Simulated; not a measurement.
## Magnetic state of Co3Sn2S2 from several starts: cost of one run

LDA; plane-wave spin-polarised DFT, collinear, default PAW files, self-consistent single point. The cell holds 7 atoms.

File input.yaml:

```yaml
crystal:
  lattice:
    - [2.678695, 1.5465452793, 4.3758]
    - [-2.678695, 1.5465452793, 4.3758]
    - [0.0, -3.0930905587, 4.3758]
  atoms:
    - { symbol: Co, position: [0.0, 0.0, 0.5], spin: 2.0 }
    - { symbol: Co, position: [0.5, 0.0, 0.0], spin: 2.0 }
    - { symbol: Co, position: [0.0, 0.5, 0.0], spin: -2.0 }
    - { symbol: Sn, position: [0.5, 0.5, 0.5] }
    - { symbol: Sn, position: [0.0, 0.0, 0.0] }
    - { symbol: S, position: [0.283, 0.283, 0.283] }
    - { symbol: S, position: [0.717, 0.717, 0.717] }
magnetization:
  spin_polarized: true
kpoints:
  mp_grid: { grid: [8, 8, 8] }
hamiltonian:
  xc: lda
scf:
  occupations: { method: fermi_dirac, width: 0.15 }
checkpoint:
  write: ground.run
  compress: false
  write_wavefunctions: false
  write_every: 100000
```

Run with:

```
> dft run input.yaml --threads 4 --pin off --max-ram 8192MiB --backend cpu --events-out ev --progress --plain --runs-dir out
```

The cutoff in use is 420 eV. For reference, a run of the same kind (7 atoms, 65 k-points, 60 bands, 2,109 plane waves and two spins; 14 SCF cycles) took 23 s and 0.98 GiB on the same hardware.

**Question.** How long does this run take on 4 threads of Intel Xeon Platinum 8488C (Sapphire Rapids), shared host, and how much memory does it need?

A cutoff of 420 eV is a sphere of radius 10.5 Å⁻¹, so a cell of 109 Å³ holds about V·G³/6π² = 2,126 plane waves. Symmetry cuts the 8×8×8 mesh from 512 to 150 points. The run has 150 k-points, 60 bands, 2,109 plane waves and two spins. Taking the work of a cycle as k-points × spins × bands × plane waves, that is 2.3 times the reference, or 53 s at the reference's 14 cycles. The run needed 16 SCF cycles, which makes it about 60 s. One copy of the wavefunctions takes 0.57 GiB at 16 bytes a coefficient, against 0.25 GiB in the reference; grids, projectors and work arrays come on top. Measured: about 1.8 min, with a peak of 2.2 GiB. The run took longer than this simple count says.

[Logs and program files are shortened in this print: banners, set-up blocks, solver, clock and traceback lines can be left out without a mark of their own.]

[Logs are printed without paths, hosts, clocks, repeated set-up lines and the standing remarks that a program may print on its own settings, such as how far it seeks lower states.]

[Hosts, paths, dates, database ids (printed as entryN), source tags and the programs' standing remarks are cut or masked in the printed files.]

[Where a cell is said to come from a database of computed structures, the database is the Materials Project.]
